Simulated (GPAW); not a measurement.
Entries from a set of simulations; values are calculated unless marked as measured.

```xyz
3
Lattice="0.000 4.281 4.281 4.281 0.000 4.281 4.281 4.281 0.000" Properties=species:S:1:pos:R:3 pbc="T T T" subject="How the form of the self-energy moves the gap of Rb2Te (Fm-3m)" method="DFT, LDA, plane waves, PAW (and 3 further levels or steps)" program="GPAW 26.7.0" settings_of_one_run="cutoff 450 eV, GPAW PAW setups 1.2.1 data release, 2×2×2 k-mesh, nbands 538" notes="The cell and positions are those that the Materials Project relaxed with its own functionals (PBE, PBE+U or r2SCAN), kept fixed. Limits: no spin-orbit coupling. Bands and cutoff are finite, so the gap is not at the basis limit. The miss can reach some tenths of an eV and take either sign; the mesh is an error of its own. The 2×2×2 mesh is coarse for this cell, which bears on the long-range parts of exchange and screening." g0w0_godby_needs_plasmon_pole="3.126 eV" one_shot_hse06="2.643 eV" g0w0_extrapolated_in_the_cutoff="3.308 eV" one_shot_hartree_fock="7.646 eV" g0w0_full_frequency_hilbert_transform="3.023 eV" known_limits="not at the basis limit; no spin-orbit coupling; coarse k mesh"
Rb    2.141    2.141    2.141
Rb    6.422    6.422    6.422
Te    0.000    0.000    0.000
```

Wall times in the study that this comes from, which may hold more runs than are used here (GPAW, Rb2Te, 3 atoms, cutoff 450 eV), on shared hosts:

| run | level | k-mesh | bands | screening cutoff | frequencies | hardware | wall time |
| --- | --- | --- | --- | --- | --- | --- | --- |
| SCF | LDA | 6×6×6 | – | – | – | 4 MPI ranks of Arm Neoverse V2 | 6.9 s |
| states at fixed density | LDA | 2×2×2 | 538 | – | – | 3 MPI ranks of Arm Neoverse V2 | 36 s |
| G0W0 | LDA | 2×2×2 | 245 | 78 eV | plasmon pole | 4 MPI ranks of Arm Neoverse V2 | 18 s |
| hybrid levels | HSE06 on LDA | 2×2×2 | – | – | – | 4 MPI ranks of Arm Neoverse V2 | 2.5 s |
| G0W0 | LDA | 2×2×2 | – | 130 eV | plasmon pole | 4 MPI ranks of Arm Neoverse V2 | 2.8 min |
| hybrid levels | Hartree-Fock on LDA | 2×2×2 | – | – | – | 4 MPI ranks of Arm Neoverse V2 | 2.4 s |
| G0W0 | LDA | 2×2×2 | 245 | 78 eV | full frequency | 4 MPI ranks of Arm Neoverse V2 | 1.7 min |

Each time is that of one step. Some steps read the files of earlier runs, which need not all be listed here.

[Paths, hosts, dates, memory and timing lines, banners, echoed tables and standing remarks are left out of the program output.]

[Logs are printed without paths, hosts, clocks, repeated set-up lines and the standing remarks that a program may print on its own settings, such as how far it seeks lower states.]

[Runs of the session that timed out or met a known fault of the program may be left out.]

[Hosts, paths, dates, database ids (printed as entryN), source tags and the programs' standing remarks are cut or masked in the printed files.]
